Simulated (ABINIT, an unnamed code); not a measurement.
**How the form of the self-energy moves the gap of BaO (Fm-3m)**

Aim: compare treatments of exchange, screening and correlation for the gap of BaO (Fm-3m).

Main program and level: ABINIT 10.8.3; PBE and many-body steps on it, plane waves.

The database entry behind the starting cell differs from later determinations by our own check (about 0.7 % short), so it need not match the best structure at ambient conditions.

### 1. Starting point

It takes space group Fm-3m (No. 225, cubic). The conventional cell has a = 5.500 Å, b = 5.500 Å, c = 5.500 Å, α = 90.00°, β = 90.00°, γ = 90.00°. Nearest to Ba lie 6 O at 2.75 Å. Nearest to O lie 6 Ba at 2.75 Å. Farther neighbours and most contacts between anions are not listed.

The cell and positions come from the Crystallography Open Database and are kept as given unless a step says otherwise. Spin-orbit coupling is left out unless a step names it.

### 2. Empty states on the mesh, 6×6×6 mesh, 556 bands

This step: ABINIT 10.8.3; DFT, PBE, plane waves, norm-conserving pseudopotentials.

The sums over transitions need many empty states on a uniform mesh; this step solves for them.

Contents of run.abi:

```
acell 3*1.0 Angstrom
rprim 
  -0.000000000000 2.750000000000 2.750000000000
  2.750000000000 -0.000000000000 2.750000000000
  2.750000000000 2.750000000000 -0.000000000000
ntypat 2
znucl 56 8
natom 2
typat 1 2
xred 
  0.000000000000 0.000000000000 0.000000000000
  0.500000000000 0.500000000000 0.500000000000
pp_dirpath "pseudos"
pseudos "Ba.upf, O.upf"
ecut 36
ngkpt 6 6 6
nshiftk 1
shiftk 0 0 0
kptopt 1
chksymbreak 0
irdden 1
istwfk *1
nband 556
prtvol 0
optdriver 6
gwr_task "HDIAGO"
paral_kgb 0
occopt 1
indata_prefix "in"
outdata_prefix "out"
tmpdata_prefix "tmp"
```

On the command line:

```sh
$ OMP_NUM_THREADS=1 mpirun -n 8 abinit run.abi > log
```

The log of the run:

```text
.Version 10.8.3 of ABINIT. v10.8.2 released Aug 2026.

 Symmetries : space group Fm -3 m (#225); Bravais cF (face-center cubic)
[... echo of the input left out ...]
== DATASET  1 ==================================================================
-   mpi_nproc: 8, omp_nthreads: 1 (-1 if OMP is not activated)

--- !DatasetInfo
iteration_state: {dtset: 1, }
dimensions: {natom: 2, nkpt: 16, mband: 556, nsppol: 1, nspinor: 1, nspden: 1, mpw: 2914, }
cutoff_energies: {ecut:  36.0, pawecutdg:  -1.0, }
[...]
Direct band gap semiconductor
 Fundamental gap:     1.938 (eV)
   VBM:     5.775 (eV) at k: [ 5.0000E-01,  5.0000E-01,  0.0000E+00]
   CBM:     7.713 (eV) at k: [ 5.0000E-01,  5.0000E-01,  0.0000E+00]
 Direct gap:         1.938 (eV) at k: [ 5.0000E-01,  5.0000E-01,  0.0000E+00]

== END DATASET(S) ==============================================================
================================================================================

 -outvars: echo values of variables after computation  --------
           etotal      0.0000000000E+00
            nband         556
             nkpt          16
          spgroup         225
 [... the other variables as echoed above ...]

 Calculation completed.
```

It took 34 s on 8 MPI ranks of Intel Xeon Platinum 8488C (Sapphire Rapids), shared host; peak memory 4.3 GiB.

Numbers from this step:

```
gap                                                           : 1.938 eV
k of the valence top                                          : 0.5, 0.5, 0
k of the conduction bottom                                    : 0.5, 0.5, 0
least direct gap                                              : 1.938 eV
k points computed                                             : 16
lowest point of the top converged band, above the valence top : 304.5734 eV
```

On this mesh the gap is 1.938 eV.

The density comes from a self-consistent run that is not shown.

### 3. Screening, 6×6×6 mesh, 228 bands, screening to 247.6 eV

The RPA dielectric matrix is built and inverted for each q.

This step: RPA screening on PBE, plane waves, norm-conserving pseudopotentials.

Changes to run.abi since step 2:

```diff
@@ -20,10 +20,11 @@
 chksymbreak 0
-irdden 1
 istwfk *1
-nband 556
-prtvol 0
-optdriver 6
-gwr_task "HDIAGO"
-paral_kgb 0
 occopt 1
+irdwfk 1
+optdriver 3
+nband 228
+ecuteps 9.1
+inclvkb 2
+awtr 1
+symchi 1
 indata_prefix "in"
```

The log of the run:

```text
.Version 10.8.3 of ABINIT. v10.8.2 released Aug 2026.

 Symmetries : space group Fm -3 m (#225); Bravais cF (face-center cubic)
[... echo of the input left out ...]
== DATASET  1 ==================================================================
-   mpi_nproc: 8, omp_nthreads: 1 (-1 if OMP is not activated)

--- !DatasetInfo
iteration_state: {dtset: 1, }
dimensions: {natom: 2, nkpt: 16, mband: 228, nsppol: 1, nspinor: 1, nspden: 1, mpw: 2914, }
cutoff_energies: {ecut:  36.0, pawecutdg:  -1.0, }
electrons: {nelect:   1.60000000E+01, charge:   0.00000000E+00, occopt:   1.00000000E+00, tsmear:   1.00000000E-02, }

 SCREENING: Calculation of the susceptibility and dielectric matrices

 Based on a program developped by R.W. Godby, V. Olevano, G. Onida, and L. Reining.
 Incorporated in ABINIT by V. Olevano, G.-M. Rignanese, and M. Torrent.
.Using double precision arithmetic ; gwpc =  8

[... cell and pseudopotentials left out ...]
--------------------------------------------------------------------------------

 ==== K-mesh for the wavefunctions ====
 Number of points in the irreducible wedge :    16
[... list of points left out ...]
 Together with 48 symmetry operations and time-reversal symmetry
 yields   216 points in the full Brillouin Zone.

 ==== Q-mesh for the screening function ====
 Number of points in the irreducible wedge :    16
[... list of points left out ...]
 Together with 48 symmetry operations and time-reversal symmetry
 yields   216 points in the full Brillouin Zone.

 setmesh: FFT mesh size selected  =    30x   30x   30
          total number of points  =        27000

 vcoul_init : cutoff-mode = AUXILIARY_FUNCTION
 q-points for optical limit:   1
     1)      0.000010    0.000020    0.000030

- screening: taking advantage of time-reversal symmetry
- Maximum band index for partially occupied states nbvw = 8
- Remaining bands to be divided among processors   nbcw = 220
- Number of bands treated by each node ~27

 Number of electrons calculated from density =   16.0000; Expected =   16.0000
 average of density, n =  0.057003
 r_s =    1.6119
 omega_plasma =   23.0305 [eV]

 calculating chi0 at frequencies [eV] :
  1    0.000000E+00    0.000000E+00
  2    0.000000E+00    2.303049E+01

--------------------------------------------------------------------------------
  q-point number  1        q = ( 0.000000, 0.000000, 0.000000) [r.l.u.]
--------------------------------------------------------------------------------
[... chi0 elements left out ...]
 For q-point:  0.000010 0.000020 0.000030
  dielectric constant =   4.0133
  dielectric constant without local fields =   4.4939

  Average fulfillment of the sum rule on Im[epsilon] for q-point    1 :     94.31  [%]
[... wings left out ...]
  q-point number  2        q = ( 0.166667, 0.000000, 0.000000) [r.l.u.]
--------------------------------------------------------------------------------
[... chi0 elements left out ...]
  Average fulfillment of the sum rule on Im[epsilon] for q-point    2 :    102.24  [%]

 [... 14 further q-points ...]
```

Elapsed: 2.9 min, on 8 MPI ranks; peak memory 3.3 GiB.

Numbers from this step:

```yaml
eps_infinity_with_local_fields_on_this_mesh_along_the_program_s_q_direction: 4.013
the_same_without_local_fields: 4.494
plasma_frequency: 23.03 eV
plane_waves_in_the_screening_matrix: 339
```

Local fields lower ε∞ by 11 %.

### 4. G0W0, Godby-Needs plasmon pole

The self-energy is evaluated for the states that the input lists, and the levels follow from it, in one-shot runs by the linearised quasiparticle equation.

This step: G0W0 on PBE, plane waves, norm-conserving pseudopotentials.

Changes to run.abi since step 3:

```diff
@@ -23,8 +23,17 @@
 irdwfk 1
-optdriver 3
+optdriver 4
 nband 228
+gwcalctyp 0
+ecutsigx 36
+symsigma 1
+nkptgw 2
+kptgw 
+  0.5000000000 0.5000000000 0.0000000000
+  0.0000000000 0.0000000000 0.0000000000
+bdgw 
+  6 10
+  6 12
 ecuteps 9.1
-inclvkb 2
-awtr 1
-symchi 1
+irdscr 1
+ppmodel 1
 indata_prefix "in"
```

The log of the run:

```text
.Version 10.8.3 of ABINIT. v10.8.2 released Aug 2026.

 Symmetries : space group Fm -3 m (#225); Bravais cF (face-center cubic)
[... echo of the input left out ...]
== DATASET  1 ==================================================================
-   mpi_nproc: 8, omp_nthreads: 1 (-1 if OMP is not activated)

--- !DatasetInfo
iteration_state: {dtset: 1, }
dimensions: {natom: 2, nkpt: 16, mband: 228, nsppol: 1, nspinor: 1, nspden: 1, mpw: 2914, }
cutoff_energies: {ecut:  36.0, pawecutdg:  -1.0, }
electrons: {nelect:   1.60000000E+01, charge:   0.00000000E+00, occopt:   1.00000000E+00, tsmear:   1.00000000E-02, }

 SIGMA: Calculation of the GW corrections

 Based on a program developped by R.W. Godby, V. Olevano, G. Onida, and L. Reining.
 Incorporated in ABINIT by V. Olevano, G.-M. Rignanese, and M. Torrent.
.Using double precision arithmetic ; gwpc =  8

[... cell and pseudopotentials left out ...]
--------------------------------------------------------------------------------

 ==== K-mesh for the wavefunctions ====
 Number of points in the irreducible wedge :    16
[... list of points left out ...]
 Together with 48 symmetry operations and time-reversal symmetry
 yields   216 points in the full Brillouin Zone.

 ==== Q-mesh for screening function ====
 Number of points in the irreducible wedge :    16
[... list of points left out ...]
 Together with 48 symmetry operations and time-reversal symmetry
 yields   216 points in the full Brillouin Zone.

 vcoul_init : cutoff-mode = AUXILIARY_FUNCTION
 q-points for optical limit:   1
     1)      0.000010    0.000020    0.000030
 setmesh: FFT mesh size selected  =    40x   40x   40
          total number of points  =        64000

 Number of electrons calculated from density =   16.0000; Expected =   16.0000
 average of density, n =  0.057003
 r_s =    1.6119
 omega_plasma =   23.0305 [eV]

 === KS Band Gaps ===
  >>>> For spin  1
   Minimum direct gap =   1.9384 [eV], located at k-point      :   0.5000  0.5000  0.0000
   Fundamental gap    =   1.9384 [eV], Top of valence bands at :   0.5000  0.5000  0.0000
                                       Bottom of conduction at :   0.5000  0.5000  0.0000
 SIGMA fundamental parameters:
 PLASMON POLE MODEL  1
 number of plane-waves for SigmaX                 2891
 number of plane-waves for SigmaC and W            339
 number of plane-waves for wavefunctions          2891
 number of bands                                   228
 number of independent spin polarizations            1
 number of spinorial components                      1
 number of k-points in IBZ                          16
 number of q-points in IBZ                          16
 number of symmetry operations                      48
 number of k-points in BZ                          216
 number of q-points in BZ                          216
 number of frequencies for dSigma/dE                 9
 frequency step for dSigma/dE [eV]                0.25
 number of omega for Sigma on real axis              0
 max omega for Sigma on real axis  [eV]           0.00
 zcut for avoiding poles [eV]                     0.10

 EPSILON^-1 parameters (SCR file):
 dimension of the eps^-1 matrix on file            339
 dimension of the eps^-1 matrix used               339
 number of plane-waves for wavefunctions          2891
 number of bands                                   228
 number of q-points in IBZ                          16
 number of frequencies                               2
 number of real frequencies                          1
 number of imag frequencies                          1

 matrix elements of self-energy operator (all in [eV])

 Perturbative Calculation

--- !SelfEnergy_ee
iteration_state: {dtset: 1, }
kpoint     : [   0.500,    0.500,    0.000, ]
spin       : 1
KS_gap     :    1.938
QP_gap     :    3.012
Delta_QP_KS:    1.074
data: !SigmaeeData |
     Band     E0 <VxcDFT>   SigX SigC(E0)      Z dSigC/dE  Sig(E)    E-E0       E
        6   5.561 -18.624 -23.592   3.988   0.761  -0.314 -19.370  -0.746   4.815
        7   5.561 -18.624 -23.592   3.988   0.761  -0.314 -19.370  -0.746   4.815
        8   5.775 -18.633 -23.439   3.812   0.766  -0.306 -19.394  -0.761   5.014
        9   7.713  -8.673  -4.540  -3.763   0.846  -0.182  -8.360   0.313   8.026
       10  11.860 -11.623  -6.729  -4.096   0.833  -0.200 -10.958   0.665  12.524

--- !SelfEnergy_ee
iteration_state: {dtset: 1, }
kpoint     : [   0.000,    0.000,    0.000, ]
spin       : 1
KS_gap     :    4.097
QP_gap     :    5.147
Delta_QP_KS:    1.050
data: !SigmaeeData |
     Band     E0 <VxcDFT>   SigX SigC(E0)      Z dSigC/dE  Sig(E)    E-E0       E
        6   5.336 -18.452 -23.582   4.129   0.757  -0.320 -19.210  -0.759   4.577
[...]
10  10.476  -9.827  -4.987  -4.149   0.840  -0.190  -9.247   0.580  11.056
       11  10.476  -9.827  -4.987  -4.149   0.840  -0.190  -9.247   0.580  11.056
       12  10.476  -9.827  -4.987  -4.149   0.840  -0.190  -9.247   0.580  11.056

== END DATASET(S) ==============================================================
================================================================================

 -outvars: echo values of variables after computation  --------
           etotal      0.0000000000E+00
            nband         228
             nkpt          16
          spgroup         225
 [... the other variables as echoed above ...]

 Calculation completed.
```

The job ended after 38 s (8 MPI ranks; peak memory 3.5 GiB).

This step gave:

| Property | Result |
| --- | --- |
| G0W0 gap on the points computed | 3.012 eV |
| starting gap on the mesh | 1.938 eV |
| k of the valence top | 0.5, 0.5, 0 |
| k of the conduction bottom | 0.5, 0.5, 0 |
| Z at the valence top | 0.766 |
| Z at the conduction bottom | 0.846 |
| least direct G0W0 gap on the computed points | 3.012 eV |

The gap on the mesh goes from 1.94 eV to 3.01 eV, a correction of +1.07 eV.

(Part 1 of 2 ends here.)

[Paths, hosts, dates, memory and timing lines, banners, echoed tables and standing remarks are left out of the program output.]

[Logs are printed without paths, hosts, clocks, repeated set-up lines and the standing remarks that a program may print on its own settings, such as how far it seeks lower states.]

[Runs of the session that timed out or met a known fault of the program may be left out.]

[Hosts, paths, dates, database ids (printed as entryN), source tags and the programs' standing remarks are cut or masked in the printed files.]

[G0W0 gaps are taken among the corrected bands and points alone; a level outside them can change the order at an edge.]

[Where the unnamed code stands beside ABINIT at settings called matched, ABINIT's density can come from a denser mesh and the files from another edition; pairs whose starting gaps differed by over 0.03 eV were left out, so agreement reads better than it is.]
